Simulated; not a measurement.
# Charge state −2 of Tl_B in BP (F-43m), part 2 of 2

How does the lattice of BP (F-43m) respond to Tl_B at charge −2, and which states lie at the filling edge? The model is a cell of 54 host atoms with 1 B taken out and 1 Tl put in.

Plane-wave PAW DFT, r2SCAN; relaxation and single points of a defect supercell at fixed charge in a uniform background.

So far: The starting structure; Geometry, r2SCAN.

## 3. Single point

Level of this step: plane-wave PAW DFT, r2SCAN; single point of a charged defect supercell on the structure relaxed with r2SCAN; PAW set soft_1.

This run also reports how far each state near the gap is spread, and the spin density at the nuclei.

qm2_M2.point/input.yaml reads:

```yaml
crystal:
  checkpoint: "../qm2_M2.relax.run"
  host: checkpoint
total_charge: -2
basis:
  ecutwfc: 500
  xc_grid: 2
hamiltonian:
  xc: r2scan
  pseudopotentials: { kind: paw, paw: { folder: soft_1 } }
kpoints:
  mp_grid: { grid: [2, 2, 2], shift: [0.5, 0.5, 0.5] }
magnetization:
  spin_polarized: true
  initial_magnetization: 2
  spin_locking: { lock_magnetization: hard }
scf:
  occupations: { method: fixed }
  max_iter: 100
output:
  forces: true
  eigenvalues: true
  charged_corrections:
    epsilon: 9.31
    static_epsilon: 9.42
    defect_position: [0.666667, 0.333333, 0.666667]
  eigenstates: { localisation: true }
  populations: true
  efg: {}
  band_densities: [{ bands: [v1, v1] }, { bands: [c1, c1] }]
  write_density: true
  write_potential: true
  volumetric_format: npy
  elf: true
checkpoint:
  read: "../qm2_M2.relax.run"
  write: "../qm2_M2.point.run"
  compress: false
  write_wavefunctions: false
  write_every: 100000
```

Run with:

```sh
dft run input.yaml --threads 4 --pin off --max-ram 7536MiB --backend cpu --events-out ev --progress --plain --runs-dir out
```

Numbers of over 12 decimals in the logs are rounded to 6 here.

Log:

```text
[...]
crystal.checkpoint: the structure is that of <dir>, a `relax` run, at its step 6: its result, under r2scan at a charge of -2 e; 54 atoms read, 0 with a starting moment; crystal.structure_sha256 for this input is
Tl: output.efg is read without spin–orbit coupling, which moves field gradients at and beside such atoms by some per cent and up to a factor of two; PAW files take it under magnetization.noncollinear and magnetization.spin_orbit
[...]
Crystal: 54 atoms, lattice volume = 630.129 Å³
Basis set: ecut = 500 eV, 16049 PW (Γ), exchange–correlation on 144×144×144 points (8 copies of the dense FFT grid, shifted against one another)
Bands: 169, of which v1, the nominal top of the filled ones, is band 114 counted from 1 (113 counted from 0)
Symmetry: 1 space group operations
[...]
k-points: 4 of 8 (time reversal used)
[...]
Stability of the state it starts from, as read at its close in the collinear treatment: not read, because the mixer in use, unlike msr1, does not test its closes by its own steps (another_mixer); its run was given moments
Starting moments: Σ|m| = 2 μB on 54 of 54 sites; this step starts from the density that it was given
[...]
SCF iter   1: F=—  HF=-36024.685121 eV  |F-HF|=—  |Δ(HF+E_count)|=         —  Δρ=2.61e-7 (↑2.54e-7 ↓2.61e-7)  dr2=1.50e-9  dr2_τ=6.43e-12  dr2_m=3.94e-12  M=2.000 μB ∫|m|=2.018 μB  β_m=1.20  ethr=2.08e-12  ⟨swp⟩=3.5  Hψ=3191  notcnv=0
[...]
SCF iter   2: F=-36024.685121 eV  HF=-36024.685121 eV  |F-HF|=2.84e-10  |Δ(HF+E_count)|=  2.04e-10  Δρ=1.96e-7 (↑1.96e-7 ↓1.96e-7)  dr2=8.54e-10  dr2_τ=3.73e-12  dr2_m=4.37e-13  M=2.000 μB ∫|m|=2.018 μB  ethr=1.00e-12  ⟨swp⟩=7.4  Hψ=5362  notcnv=0
SCF 1 converged in 2 iterations: F = -36024.685121 eV  dr2 = 8.54e-10
[...]
this state was not tested for a lower state beside it, because the mixer in use, unlike msr1, does not test its closes by its own steps (another_mixer; see scf.mixing.algorithm and scf.lower_state_search)
SCF converged after 2 iterations
Magnetization: 2.0000 μB (115.0000 up, 113.0000 down)
Absolute magnetization: 2.0170 μB (∫|ρ↑−ρ↓|, with the PAW one-centre terms)
[...]
Per-site moments (μB) at R_I (Å): [(0.014612, 0.808769), (0.010892, 0.787514), (0.010655, 0.809397), [... 51 left out ...]
Free energy (F): -36024.685121 eV
[...]
Internal energy: -36024.685121 eV  (E = F + TS)
E sigma→0 (E₀):  -36024.685121 eV
Fermi energy:    11.658745 (↑ 11.993091, ↓ 10.034353) eV
[...]
--- Forces (eV/Å), atoms counted from 1 ---
  atom   1  B      0.00211952    -0.00140426    -0.00168314
  atom   2  P      0.00041559    -0.00181436     0.00082443
  [... 19 atoms left out ...]
  atom  22  P      0.00141054     0.00159282    -0.00071752
  [... 1 atom left out ...]
  atom  24  P      0.00338121     0.00232205    -0.00573102
  atom  25  B     -0.00070105     0.00117846     0.00104455
  [... 2 atoms left out ...]
  atom  28  P      0.00123255    -0.00164223     0.00108043
  atom  29  B     -0.00066746     0.00241252    -0.00176347
  [... 5 atoms left out ...]
  atom  35  B      0.00089856    -0.00150402    -0.00248114
  [... 4 atoms left out ...]
  atom  40  P     -0.00178773     0.00128317    -0.00107119
  atom  41  B     -0.00107919     0.00135568     0.00208436
  [... 3 atoms left out ...]
  atom  45  B      0.00061538    -0.00151421    -0.00034462
  [... 1 atom left out ...]
  atom  47  Tl    -0.00150894    -0.00596357     0.00468382
  [... 7 atoms left out ...]
  max |Σ_I F_I| component: 2.59e-3 eV/Å
--- PAW observables at the nuclei: V_zz in 10²¹ V/m², potentials from the cell's mean, atoms counted from 1 ---
  [... 42 lines on atoms farther from the defect left out ...]
  atom  22  P  V_zz =    -1.951486   η = 0.0011   by run symmetry: allowed
            electrostatic potential = -1496.551201 V   contact ρ = 16084.167292 e/Å³   contact ρ_s (e/Å³): all electrons +0.535595, valence +0.520809
  [... 2 lines on atoms farther from the defect left out ...]
  atom  24  P  V_zz =    -2.509470   η = 0.0305   by run symmetry: allowed
[...]
atom  25  B  V_zz =    -0.422331   η = 0.1500   by run symmetry: allowed
[...]
atom  28  P  V_zz =    -2.478111   η = 0.0399   by run symmetry: allowed
[...]
atom  29  B  V_zz =    -0.360929   η = 0.0865   by run symmetry: allowed
[...]
atom  35  B  V_zz =    -0.425728   η = 0.1414   by run symmetry: allowed
[...]
atom  40  P  V_zz =    -2.502248   η = 0.0359   by run symmetry: allowed
[...]
atom  41  B  V_zz =    -0.362668   η = 0.1043   by run symmetry: allowed
[...]
atom  45  B  V_zz =    -0.360238   η = 0.0813   by run symmetry: allowed
[...]
atom  47  Tl V_zz =    -1.536846   η = 0.0455   by run symmetry: allowed
[...]
--- Charged-cell corrections in eV (Makov–Payne, q = -2.000 e, ε = 9.310 of the electrons, 9.420 with the ions) ---
[...]
E_corr1          = +1.042146  (monopole, q²α_M/2εL)
  F Makov-Payne    = n/a  (the rows are of the electrons' constant alone; dft place-levels tells what screens the charge)
[...]
--- Band table (eV; the first three rows and the last of 8) ---
[...]
[... further k-points left out ...]
--- Löwdin populations: 54 sites ---
  site symbol       q [e]    m [muB]
     0      B      3.6742     0.0400
     1      P      4.2855     0.0303
  [... 19 atoms left out ...]
    21      P      4.5009     0.0411
  [... 1 atom left out ...]
    23      P      4.5070     0.0400
    24      B      3.6819     0.0267
  [... 2 atoms left out ...]
    27      P      4.5044     0.0396
    28      B      3.6875     0.0377
  [... 5 atoms left out ...]
    34      B      3.6853     0.0326
  [... 4 atoms left out ...]
    39      P      4.5066     0.0399
    40      B      3.6878     0.0384
  [... 3 atoms left out ...]
    44      B      3.6874     0.0375
  [... 1 atom left out ...]
    46     Tl     12.9958     0.0527
  [... 7 atoms left out ...]
  spilling = 0.009569 (of n_electrons = 228.000000)
--- Band densities, each state counted as filled ---
  window                                       electrons  max residual (eV)  cut levels
  bands: [v1, v1]                    1.000000 + 1.000000             7.4e-6           0
  bands: [c1, c1]                    1.000000 + 1.000000             7.0e-6           0
```

Wall time 1.8 min (4 threads of Arm Neoverse N1, shared host); peak memory 3.1 GiB.

From eigenstates.tsv, first k-point; energies on the run's zero. The participation number counts the atoms that a state is spread over, of 54; bands count from 0.

```tsv
spin	band	energy (eV)	occupation	participation	largest share on	share
down	107	8.311	1.00	45.4	B21	0.04
down	108	8.911	1.00	40.4	P24	0.05
down	109	8.916	1.00	40.4	P28	0.06
down	110	9.279	1.00	15.3	P22	0.18
down	111	10.028	1.00	17.5	P24	0.14
down	112	10.034	1.00	17.5	P28	0.16
down	113	11.372	0.00	53.0	Tl47	0.03
down	114	11.504	0.00	52.3	B21	0.03
down	115	11.505	0.00	52.3	B21	0.03
down	116	11.778	0.00	47.7	P46	0.03
down	117	11.781	0.00	47.8	P42	0.03
up	109	8.870	1.00	40.2	P40	0.05
up	110	9.220	1.00	15.6	P22	0.18
up	111	9.972	1.00	18.2	P24	0.14
up	112	9.973	1.00	18.1	P28	0.15
up	113	11.254	1.00	52.3	Tl47	0.03
up	114	11.406	1.00	51.4	P16	0.03
up	115	11.435	0.00	51.6	P2	0.03
up	116	11.695	0.00	47.6	P42	0.03
up	117	11.707	0.00	47.7	P46	0.03
up	118	11.783	0.00	42.4	P22	0.04
up	119	11.909	0.00	42.0	B21	0.05
```

Under r2SCAN at the first k-point of a 2×2×2 shifted mesh, the highest filled state is spin up, spread over 51 of 54 atoms, and the lowest empty one, 0.03 eV below it, is spin down, spread over 53 of 54 atoms.

Löwdin populations of the atoms near the centre, and their excess over far atoms of the same element, which can also hold differences between inequivalent host sites (the log counts sites from 0):

```tsv
atom	distance from the centre (Å)	electrons	excess
Tl47	0.01	12.996	-
P22	2.32	4.501	0.195
P28	2.33	4.504	0.198
P24	2.33	4.507	0.201
P40	2.34	4.507	0.200
B29	3.26	3.688	0.021
B25	3.26	3.682	0.016
B35	3.26	3.685	0.019
```

The atoms' spheres hold 0.59 of the 2 μB, none over 0.02 μB.

Isotropic hyperfine couplings from the contact spin densities (Fermi contact term with core polarisation, no dipolar part), the largest:

```tsv
atom	isotope	distance from the centre (Å)	contact spin density (e/Å³)	A (MHz)
Tl47	205Tl	0.01	25.7	4983.4
P34	31P	4.94	0.701	94.0
P4	31P	4.94	0.567	76.1
P22	31P	2.32	0.536	71.9
P20	31P	4.94	0.529	71.0
P42	31P	3.76	0.491	65.9
P54	31P	3.76	0.489	65.6
P2	31P	4.94	0.458	61.4
P8	31P	5.89	0.424	56.8
P30	31P	3.76	0.423	56.7
```

Spin density in the ac plane at fractional y = 0.333, through the centre, with atoms of B and Tl within 0.45 Å of it.

Values in units of 1e-2 e/Å³, 13 rows by 16 columns, each cell a mean:
```
 0.3  0.2  0.2  0.4  0.2  0.2  0.5  0.2  0.2  0.4  0.6  0.2  0.1  0.4  0.3  0.2
 0.2  0.3  0.3  0.7  0.7  0.2  0.2  0.2  0.0  0.0  0.2  0.2  0.2  0.7  1.1  0.3
 0.3  0.3  0.4  0.4  0.2  0.3  0.2  0.1  0.0  0.1  0.2  0.2  0.2  0.3  0.4  0.2
 0.5  0.4  0.2  0.5  0.5  0.5  0.5  0.1  0.2  0.4  0.0  0.4  0.3  0.1  0.2  0.2
 0.5  0.4  0.1  0.1  0.5  0.4  0.6  0.2  0.1  0.3 -0.1 -0.1  0.4  0.0  0.3  0.6
 0.3  0.4  0.5  0.5  0.3  0.3  0.3  0.3  0.5  0.2  0.2  0.4  0.3 -0.1  0.2  0.3
 0.1  0.2  0.4  0.6  0.4  0.3  0.3  0.4  0.6  0.4  0.1  0.1  0.1  0.0  0.2  0.2
 0.1  0.2  0.2  0.2  0.2  0.5  0.5  0.4  0.3  0.3  0.5  0.4  0.2  0.1  0.3  0.5
 0.3  0.2  0.2  0.3  0.3  0.4  0.5  0.3  0.2  0.3  0.5  0.6  0.3  0.3  0.2  0.3
 0.4  0.5  0.2  0.5  0.5  0.3  0.2  0.3  0.5  0.2  0.5  0.6  0.2  0.5  0.8  0.2
 0.1  0.2  0.1  0.2  0.3  0.3  0.2  0.3  0.7  0.4  0.0  0.3  0.4  0.5  0.6  0.3
 0.3  0.2  0.1  0.2  0.3  0.1  0.2  0.3  0.3  0.4  0.3  0.3  0.3  0.3  0.2  0.2
 0.6  0.4  0.2  0.2  0.5  0.3  0.1  0.1  0.1  0.4  0.5  0.5  0.3  0.2  0.3  0.3
```
Columns run along a (9.6 Å), rows up along c (9.6 Å). Atoms in or near the plane, at fractional coordinates: B at (0.00, 0.00), B at (0.01, 0.33), B at (0.01, 0.67), B at (0.33, 0.01), B at (0.33, 0.33), B at (0.33, 0.67), B at (0.67, 0.01), B at (0.67, 0.33), Tl at (0.67, 0.67).

Valence density in the ac plane at fractional y = 0.333, through the centre, with atoms of B and Tl within 0.45 Å of it. It is the smooth field of the valence electrons, not physical close to the nuclei.

Values in e/Å³, 13 rows by 16 columns, each cell a mean:
```
0.6 0.7 0.6 0.6 0.7 0.6 0.6 0.6 0.5 0.6 0.7 0.6 0.7 0.6 0.6 0.7
0.3 0.3 0.5 0.6 0.6 0.4 0.2 0.3 0.5 0.5 0.4 0.2 0.3 0.5 0.6 0.6
0.3 0.1 0.1 0.4 0.7 0.4 0.1 0.1 0.3 0.7 0.7 0.2 0.1 0.2 0.5 0.6
0.5 0.3 0.2 0.3 0.6 0.6 0.3 0.1 0.4 2.0 3.8 1.9 0.3 0.1 0.3 0.7
0.6 0.7 0.5 0.5 0.7 0.6 0.7 0.4 0.4 1.3 4.5 4.5 1.2 0.4 0.4 0.7
0.5 0.5 0.6 0.6 0.7 0.5 0.5 0.6 0.6 0.6 0.9 1.5 0.9 0.5 0.5 0.6
0.4 0.2 0.2 0.5 0.6 0.4 0.2 0.2 0.5 0.6 0.4 0.2 0.2 0.2 0.5 0.6
0.5 0.2 0.1 0.3 0.7 0.6 0.2 0.1 0.3 0.6 0.6 0.3 0.1 0.1 0.3 0.7
0.6 0.6 0.4 0.4 0.6 0.6 0.6 0.4 0.4 0.6 0.6 0.6 0.4 0.3 0.4 0.7
0.6 0.7 0.7 0.6 0.7 0.6 0.6 0.6 0.6 0.7 0.7 0.6 0.6 0.6 0.6 0.7
0.3 0.2 0.4 0.6 0.6 0.4 0.2 0.3 0.5 0.6 0.5 0.2 0.2 0.4 0.6 0.6
0.3 0.1 0.1 0.4 0.7 0.5 0.2 0.1 0.3 0.6 0.7 0.3 0.1 0.2 0.5 0.7
0.6 0.4 0.2 0.3 0.6 0.6 0.5 0.3 0.4 0.6 0.6 0.6 0.3 0.2 0.4 0.6
```
Columns run along a (9.6 Å), rows up along c (9.6 Å). Atoms in or near the plane, at fractional coordinates: B at (0.00, 0.00), B at (0.01, 0.33), B at (0.01, 0.67), B at (0.33, 0.01), B at (0.33, 0.33), B at (0.33, 0.67), B at (0.67, 0.01), B at (0.67, 0.33), Tl at (0.67, 0.67).

ELF in the ac plane at fractional y = 0.333, through the centre, with atoms of B and Tl within 0.45 Å of it. It is the smooth field of the valence electrons, not physical close to the nuclei.

Ten even steps from '_' (0.03) to '@' (0.90), each cell a mean:
```
__--%%@@%%##@@@@++..--@@@@##**%%@@**..--%%@@%%##@@@@++
**++%%@@@@**##@@@@**++##%%%%****%%%%**++%%@@@@**##@@@@
##++++%%%%**++##%%##====**##########++==++%%%%**++##%%
++--::--++########++--..::==**####**--....--**########
**::____::**@@@@%%**::____::--======--..____::**@@@@@@
##==..__..==##@@@@##--____..------------::____--##@@@@
==++==::::==++++==++==::..::--==..__..----::..::++++==
__--####++**##++____==**==------..____..------==++++..
..::%%@@%%##@@@@++..--%%%%****==--..____::--++**##%%**
##==##@@@@**##@@@@++++%%@@%%####++--::::----**####%%@@
%%++++##%%**==##%%**==**%%##**####++--====--++####**%%
**==::--++########++::::++****####**------::==**##****
##==..__::**@@@@%%**::__..==##%%%%##==....__..==##%%%%
%%++..____--##@@@@##--____..++%%@@%%**::______::**%%@@
++++--....--++++====++--::..--++**++====--::..--++++++
__--**++==**##++..__--##**==++**==____==##**++**##++..
__::%%@@%%##@@@@++..--%%@@%%##%%%%++__--%%@@%%##@@@@++
++==%%@@@@**##@@@@**==%%@@@@**##@@@@**==%%@@@@**##@@@@
##++**%%%%**==##%%##++++%%%%**==##%%##++**%%%%**++##%%
++--::==++########++::::--++########++--::--**########
**::____::**@@@@%%++..____::++%%@@@@**::____::**@@@@@@
##--..__..==%%@@@@**--..__..--**@@@@%%==..____--##@@@@
====--::..--++++----++====--==++==--==++==::..--++++==
__--##**++**##++____==%%##**##%%**..__--##**++**##++__
```
Columns run along a (9.6 Å), rows up along c (9.6 Å). Atoms in or near the plane, at fractional coordinates: B at (0.00, 0.00), B at (0.01, 0.33), B at (0.01, 0.67), B at (0.33, 0.01), B at (0.33, 0.33), B at (0.33, 0.67), B at (0.67, 0.01), B at (0.67, 0.33), Tl at (0.67, 0.67).

From the caveats of place-levels on the r2SCAN run of this state at a 2×2×2 shifted mesh, each cut to its opening words:

- charge −2 (2 μB): it parts from the run at its places by a charge that spreads by about 3 Å along one vector (1.4 Å or more is wide), by its potential at epsilon 9.31, taken for [...]
- charge −2 (2 μB): its alignment with the host at atomic sites is doubtful: the mean over the far sites moves by +0.1308 eV from their farther parts to their nearer, more than [...]
- charge −2 (2 μB): its moments are held at its close (magnetization.spin_locking), by a field of 0.334 eV a Bohr magneton, and its energy and levels are of the state that this [...]
- charge −2 (2 μB): filled levels lie above empty ones at the fixed electron count
- charge −2 (2 μB): flagged: stability check not made

## 4. Outcome

| Property | Result |
| --- | --- |
| charge | −2 |
| total moment | 2.00 μB, locked in the input |
| energy over the lowest state of this charge, uncorrected | 0.57 eV |
| energy gained in the first finished relaxation of this state as set up | 12.10 eV, from the randomly displaced start |
| largest displacement from the ideal sites | 0.37 Å |
| neighbours of Tl47 | P 2.33, P 2.33, P 2.33, P 2.33, B 3.26, B 3.26, B 3.26, B 3.26, B 3.26, B 3.26, B 3.26, B 3.26, B 3.27, B 3.27 Å |
| move of Tl47 off its site | 0.01 Å |
| highest filled state at the first k-point | spin up, spread over 51 of 54 atoms |
| lowest empty state at the first k-point | 0.03 eV below it, spin down, spread over 53 of 54 atoms |

**Reading.** At charge −2 the cell relaxes by 12.10 eV from its start (a figure that depends in part on that start) in its first finished relaxation; after the last one (r2SCAN) atoms stand up to 0.37 Å from the ideal sites; at the first k-point the highest filled state is spread over 51 of 54 atoms and the lowest empty one lies 0.03 eV below it. place-levels (r2SCAN) holds charge −2 at 0 μB (lowest) and 2 μB (0.56 eV over the lowest), and puts (−1/−2) at 1.44 eV (with band filling) (no change of the lowest state) above the valence top, with a gap of 1.41 eV. Another run of this charge, with another spin or start, lies 0.57 eV lower under r2SCAN at a 2×2×2 shifted mesh, so this is not the ground state. The energy fell by 12.101 eV from the randomly displaced start; against the sites as typed, P24 ends farthest off, by 0.37 Å, once the mean shift is taken out. Under r2SCAN the spin or a carrier reads as spread out; as far as it is, those hyperfine couplings shrink as the cell grows and aren't those of a centre alone. What this leaves open: r2SCAN makes the gap too small and tends to spread out bound carriers; spin–orbit coupling, which can matter with heavy atoms, is left out.

[Logs are printed without paths, hosts, clocks, repeated set-up lines and the standing remarks that a program may print on its own settings, such as how far it seeks lower states.]

[Hosts, paths, dates, database ids (printed as entryN), source tags and the programs' standing remarks are cut or masked in the printed files.]

[A defect's name tells the site on which it was built; relaxed atoms can leave that site.]

[For some hosts the program warned that the k-mesh of the response run may be too coarse for force constants and the static dielectric constant; such warnings are not shown here.]
